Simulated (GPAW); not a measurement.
Records of electronic-structure calculations.

```xyz
2
Lattice="0.000 2.834 2.834 2.834 0.000 2.834 2.834 2.834 0.000" Properties=species:S:1:pos:R:3 pbc="T T T" subject="Optical response of ZnSe (Stilleite)" method="DFT, PBE, plane-wave PAW (GPAW data sets), scalar-relativistic, RPA, optical limit" program="GPAW 26.7.0" settings="response mesh 11×11×11, line width 0.12 eV, local field cutoff 50 eV, cutoff 550 eV, RPA kernel" cost="1 run, 12 s in all on 1 thread of Arm Neoverse V1, shared host (the runs of this entry)" notes="In this version of GPAW the matrix elements of the optical limit are incomplete, which can lower ε − 1 by up to a tenth where first-row anions or d states rule, and shift it by more in d metals. Excitons and phonon-assisted transitions are missing; PBE gaps are as a rule too small, which pulls the onset down and ε∞ up. Distinct maxima of Im ε, read by a parabola through the highest points, lie at 4.02 eV (8.6), 5.37 eV (12), 5.68 eV (11) and 5.98 eV (11)." electronic_dielectric_constant_eps_infinity_mean_over_x_y_and_z_by_symmetry_where_fewer_were_run_rpa="6.99" main_peak_of_im_epsilon_first_axis="5.37 eV"
Se    4.251    4.251    4.251
Zn    0.000    0.000    0.000
```

[Machine, clock and banner lines and Python warnings are left out of the logs.]

[Logs are printed without paths, hosts, clocks, repeated set-up lines and the standing remarks that a program may print on its own settings, such as how far it seeks lower states.]

[Hosts, paths, dates, database ids (printed as entryN), source tags and the programs' standing remarks are cut or masked in the printed files.]
